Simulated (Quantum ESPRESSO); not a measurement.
# Germanium (Fd-3m): zone-centre phonons

Which modes does Germanium (Fd-3m) have at the zone centre?

Calculated with Quantum ESPRESSO 7.5; DFT LDA, scalar-relativistic, plane waves, PseudoDojo norm-conserving pseudopotentials.

### Step 1. Starting point

The structure is cubic, space group Fd-3m (No. 227). The conventional cell has a = 5.658 Å, b = 5.658 Å, c = 5.658 Å, α = 90.00°, β = 90.00°, γ = 90.00°. Nearest to Ge lie 4 Ge at 2.45 Å.

### Step 2. A probe with smearing

Before anything dear is run, a loose run with smearing shows whether this is a metal and how far the cell is from rest.

Input file probe.in:

```
&control
   calculation = 'scf'
   prefix = 'x'
   outdir = './tmp'
   pseudo_dir = './pseudo'
   tprnfor = .true.
   tstress = .true.
   verbosity = 'high'
/
&system
   ibrav = 2
   celldm(1) = 10.69173026
   nat = 2
   ntyp = 1
   ecutwfc = 86.0
   occupations = 'smearing'
   smearing = 'gaussian'
   degauss = 0.01
/
&electrons
   conv_thr = 1.0d-07
   mixing_beta = 0.7
   electron_maxstep = 100
/
ATOMIC_SPECIES
 Ge     72.6300  Ge.upf
ATOMIC_POSITIONS crystal
 Ge     0.500000000   0.500000000   0.500000000
 Ge     0.250000000   0.250000000   0.250000000
K_POINTS automatic
 6 6 6 0 0 0
```

The run is started by

```sh
$ OMP_NUM_THREADS=1 mpirun -n 4 pw.x -nk 4 -in probe.in > probe.out
```

The log of the run:

```text
[banners, grids, parts of the stress and lines that vanish by symmetry left out]
Program PWSCF v.7.5
     bravais-lattice index     =            2
     lattice parameter (alat)  =      10.6917  a.u.
[...]
kinetic-energy cutoff     =      86.0000  Ry
     charge density cutoff     =     344.0000  Ry
     scf convergence threshold =      1.0E-07
[...]
Exchange-correlation= SLA  PW   NOGX NOGC
                           (   1   4   0   0   0   0   0)
[...]
48 Sym. Ops., with inversion, found (24 have fractional translation)
[...]
(     0          1          0      )
                  (     0          0          1      )
[...]
(  0.0000000  1.0000000  0.0000000 )
                  (  0.0000000  0.0000000  1.0000000 )
[...]
(     1          0         -1      )
[...]
(     0          1         -1      )       (  0.2500000 )
                  (     0          1          0      )       (  0.2500000 )
[...]
( -1.0000000  0.0000000  0.0000000 )       (  0.2500000 )
                  (  0.0000000  1.0000000  0.0000000 )       (  0.2500000 )
[...]
number of k points=    16  Gaussian smearing, width (Ry)=  0.0100
[...]
End of self-consistent calculation
[...]
the Fermi energy is     9.2129 ev
!    total energy              =    -356.93707628 Ry
[...]
convergence has been achieved in   5 iterations
[...]
atom    1 type  1   force =     0.00000000    0.00000000    0.00000000
     atom    2 type  1   force =     0.00000000    0.00000000    0.00000000
[...]
Total force =     0.000000     Total SCF correction =     0.000000
[...]
total   stress  (Ry/bohr**3)                   (kbar)     P=      -12.17
[...]
XML data file, charge density, pseudopotentials, collected wavefunctions

   JOB DONE.
```

Elapsed: 3.8 s, on 4 MPI ranks of Arm Neoverse V2, shared host.

Numbers from this step:

- volume per atom: 22.64 Å³
- pressure: -1.217 GPa
- gap on the k-mesh: 0 eV

No gap opens on this mesh, so smearing is kept; the start stands at -1.2 GPa.

### Step 3. Relaxing the cell and atoms

The relaxation runs at a cutoff a fifth above that of the response, since stress converges more slowly with the basis than frequencies do. Forces and stress are brought to rest with tight thresholds.

Input file relax.in:

```
&control
   calculation = 'vc-relax'
   prefix = 'x'
   outdir = './tmp'
   pseudo_dir = './pseudo'
   tprnfor = .true.
   tstress = .true.
   forc_conv_thr = 2.0d-05
   etot_conv_thr = 1.0d-07
   nstep = 40
/
&system
   ibrav = 2
   celldm(1) = 10.69173026
   nat = 2
   ntyp = 1
   ecutwfc = 103
   occupations = 'smearing'
   smearing = 'mv'
   degauss = 0.02
/
&electrons
   conv_thr = 1.0d-11
   mixing_beta = 0.7
   electron_maxstep = 100
/
&ions
/
&cell
   press_conv_thr = 0.2
/
ATOMIC_SPECIES
 Ge     72.6300  Ge.upf
ATOMIC_POSITIONS crystal
 Ge     0.500000000   0.500000000   0.500000000
 Ge     0.250000000   0.250000000   0.250000000
K_POINTS automatic
 12 12 12 0 0 0
```

The run is started by

```sh
$ OMP_NUM_THREADS=1 mpirun -n 4 pw.x -nk 4 -in relax.in > relax.out
```

The log of the run:

```text
[banners, grids, parts of the stress and lines that vanish by symmetry left out]
[banner, memory and clock lines left out]
Program PWSCF v.7.5

[...]
kinetic-energy cutoff     =     103.0000  Ry
     charge density cutoff     =     412.0000  Ry
     scf convergence threshold =      1.0E-11
[...]
energy convergence thresh.=      1.0E-07
     force convergence thresh. =      2.0E-05
     press convergence thresh. =      2.0E-01
     Exchange-correlation= SLA  PW   NOGX NOGC
                           (   1   4   0   0   0   0   0)
[...]
48 Sym. Ops., with inversion, found (24 have fractional translation)
[...]
number of k points=    72  Marzari-Vanderbilt smearing, width (Ry)=  0.0200
[...]
End of self-consistent calculation
[...]
the Fermi energy is     9.2193 ev
!    total energy              =    -356.94038231 Ry
[...]
convergence has been achieved in   7 iterations
[...]
atom    1 type  1   force =     0.00000000    0.00000000    0.00000000
     atom    2 type  1   force =     0.00000000    0.00000000    0.00000000
     Total force =     0.000000     Total SCF correction =     0.000000
[...]
total   stress  (Ry/bohr**3)                   (kbar)     P=      -13.60
[...]
number of bfgs steps    =   0
[...]
CELL_PARAMETERS (alat= 10.69173026)
[...]
ATOMIC_POSITIONS (crystal)
Ge               0.5000000000        0.5000000000        0.5000000000
Ge               0.2500000000        0.2500000000        0.2500000000
[...]
New effective cutoffs (rho, wfc):  413.57  103.48
[...]
End of self-consistent calculation
[...]
the Fermi energy is     9.3258 ev
!    total energy              =    -356.94054513 Ry
[...]
convergence has been achieved in   6 iterations
[...]
atom    1 type  1   force =    -0.00000000   -0.00000000    0.00000000
     atom    2 type  1   force =    -0.00000000   -0.00000000   -0.00000000
     Total force =     0.000000     Total SCF correction =     0.000000
[...]
total   stress  (Ry/bohr**3)                   (kbar)     P=       -9.04
[...]
number of bfgs steps    =   1
[...]
CELL_PARAMETERS (alat= 10.69173026)
[...]
ATOMIC_POSITIONS (crystal)
Ge               0.5000000000        0.5000000000        0.5000000000
Ge               0.2500000000        0.2500000000        0.2500000000
[...]
New effective cutoffs (rho, wfc):  416.46  104.20
[...]
End of self-consistent calculation
[...]
the Fermi energy is     9.4876 ev
!    total energy              =    -356.94066274 Ry
[...]
convergence has been achieved in   8 iterations
[...]
atom    1 type  1   force =     0.00000000   -0.00000000   -0.00000000
     atom    2 type  1   force =     0.00000000   -0.00000000    0.00000000
     Total force =     0.000000     Total SCF correction =     0.000000
[...]
total   stress  (Ry/bohr**3)                   (kbar)     P=       -1.87
[...]
number of bfgs steps    =   2
[...]
CELL_PARAMETERS (alat= 10.69173026)
[...]
ATOMIC_POSITIONS (crystal)
[...]
New effective cutoffs (rho, wfc):  417.21  104.39
[...]
End of self-consistent calculation
[...]
the Fermi energy is     9.5297 ev
!    total energy              =    -356.94066778 Ry
[...]
convergence has been achieved in   6 iterations
[...]
atom    1 type  1   force =    -0.00000000    0.00000000   -0.00000000
     atom    2 type  1   force =    -0.00000000   -0.00000000    0.00000000
     Total force =     0.000000     Total SCF correction =     0.000000
[...]
total   stress  (Ry/bohr**3)                   (kbar)     P=        0.04
[...]
number of bfgs steps    =   3
[...]
small trust_radius: resetting bfgs history
[...]
CELL_PARAMETERS (alat= 10.69173026)
[...]
ATOMIC_POSITIONS (crystal)
[...]
New effective cutoffs (rho, wfc):  417.20  104.39
[...]
End of self-consistent calculation
[...]
the Fermi energy is     9.5293 ev
!    total energy              =    -356.94066778 Ry
[...]
convergence has been achieved in   3 iterations
[...]
atom    1 type  1   force =    -0.00000000   -0.00000000    0.00000000
     atom    2 type  1   force =     0.00000000   -0.00000000   -0.00000000
     Total force =     0.000000     Total SCF correction =     0.000000
[...]
total   stress  (Ry/bohr**3)                   (kbar)     P=        0.03
[...]
bfgs converged in   5 scf cycles and   4 bfgs steps
[...]
End of BFGS Geometry Optimization
     Final enthalpy           =    -356.9406677832 Ry
     File ./tmp/x.bfgs deleted, as requested
[...]
CELL_PARAMETERS (alat= 10.69173026)
[...]
ATOMIC_POSITIONS (crystal)
Ge               0.5000000000        0.5000000000        0.5000000000
Ge               0.2500000000        0.2500000000        0.2500000000
[...]
Final scf calculation at the relaxed structure.
[...]
kinetic-energy cutoff     =     103.0000  Ry
     charge density cutoff     =     412.0000  Ry
     scf convergence threshold =      1.0E-13
[...]
press convergence thresh. =      2.0E-01
     Exchange-correlation= SLA  PW   NOGX NOGC
                           (   1   4   0   0   0   0   0)
[...]
48 Sym. Ops., with inversion, found (24 have fractional translation)
[...]
number of k points=    72  Marzari-Vanderbilt smearing, width (Ry)=  0.0200
[...]
End of self-consistent calculation
[...]
the Fermi energy is     9.5293 ev
!    total energy              =    -356.94066687 Ry
[...]
convergence has been achieved in  10 iterations
[...]
atom    1 type  1   force =     0.00000000    0.00000000    0.00000000
     atom    2 type  1   force =     0.00000000    0.00000000    0.00000000
     Total force =     0.000000     Total SCF correction =     0.000000
[...]
total   stress  (Ry/bohr**3)                   (kbar)     P=        0.03
[...]
XML data file, charge density, pseudopotentials, collected wavefunctions
```

Wall time 2.6 min (4 MPI ranks).

Relaxation path:

```
step  energy less that of the first step (eV)  largest force (eV/Å)  pressure (GPa)  volume (Å³)
   1                                   0.0000                0.0000           -1.36        45.28
   2                                  -0.0022                0.0000           -0.90        44.96
   3                                  -0.0038                0.0000           -0.19        44.50
   4                                  -0.0039                0.0000            0.00        44.38
   5                                  -0.0039                0.0000            0.00        44.38
   6                                  -0.0039                0.0000            0.00        44.38
```

```
conventional cell, symmetrised  before  after  change
                         a (Å)   5.658  5.620  -0.7 %
                         b (Å)   5.658  5.620  -0.7 %
                         c (Å)   5.658  5.620  -0.7 %
              volume (Å³/atom)   22.64  22.19  -2.0 %
```

Final coordinates:

```
Ge
1.0
    -2.81006    0.00000    2.81006
     0.00000    2.81006    2.81006
    -2.81006    2.81006    0.00000
Ge
2
Direct
  0.50000 0.50000 0.50000
  0.25000 0.25000 0.25000
```

The last row of the table of steps is pw.x's closing run on a basis chosen anew for the final cell, so its energy can jump.

Read from the output:

* volume per atom: 22.19 Å³
* pressure: 0.003000 GPa

The volume changes by -2.0 % from the cell with which this run began.

### Step 4. Ground state

Perturbation theory inherits every error of the wavefunctions, so the threshold is set near the limit of the arithmetic. Smearing stays on, as the first look found no gap above 0.3 eV.

Input file scf.in:

```
&control
   calculation = 'scf'
   prefix = 'x'
   outdir = './tmp'
   pseudo_dir = './pseudo'
   tprnfor = .true.
   tstress = .true.
/
&system
   ibrav = 2
   celldm(1) = 10.62046958
   nat = 2
   ntyp = 1
   ecutwfc = 86.0
   occupations = 'smearing'
   smearing = 'mv'
   degauss = 0.02
/
&electrons
   conv_thr = 1.0d-12
   mixing_beta = 0.7
   electron_maxstep = 100
/
ATOMIC_SPECIES
 Ge     72.6300  Ge.upf
ATOMIC_POSITIONS crystal
 Ge     0.500000000   0.500000000   0.500000000
 Ge     0.250000000   0.250000000   0.250000000
K_POINTS automatic
 12 12 12 0 0 0
```

The run is started by

```sh
$ OMP_NUM_THREADS=1 mpirun -n 4 pw.x -nk 4 -in scf.in > scf.out
```

The log of the run:

```text
[banners, grids, parts of the stress and lines that vanish by symmetry left out]
[banner, memory and clock lines left out]
Program PWSCF v.7.5

[...]
kinetic-energy cutoff     =      86.0000  Ry
     charge density cutoff     =     344.0000  Ry
     scf convergence threshold =      1.0E-12
[...]
Exchange-correlation= SLA  PW   NOGX NOGC
                           (   1   4   0   0   0   0   0)
[...]
48 Sym. Ops., with inversion, found (24 have fractional translation)
[...]
number of k points=    72  Marzari-Vanderbilt smearing, width (Ry)=  0.0200
[...]
End of self-consistent calculation
[...]
the Fermi energy is     9.5294 ev
!    total energy              =    -356.94064692 Ry
[...]
convergence has been achieved in   9 iterations
[...]
atom    1 type  1   force =     0.00000000    0.00000000    0.00000000
     atom    2 type  1   force =     0.00000000    0.00000000    0.00000000
     Total force =     0.000000     Total SCF correction =     0.000000
[...]
total   stress  (Ry/bohr**3)                   (kbar)     P=       -0.02
[...]
XML data file, charge density, pseudopotentials, collected wavefunctions
```

Run time: 22 s. Hardware: 4 MPI ranks; 86 s of CPU time.

Read from the output:

| Item | Value |
| --- | --- |
| pressure | -0.002 GPa |

The cell stands at -0.002 GPa, close enough for phonons.

(Part 1 of 2 ends here.)

[Host names and launcher messages were left out of these logs when they were recorded.]

[Logs are printed without paths, hosts, clocks, repeated set-up lines and the standing remarks that a program may print on its own settings, such as how far it seeks lower states.]

[Hosts, paths, dates, database ids (printed as entryN), source tags and the programs' standing remarks are cut or masked in the printed files.]
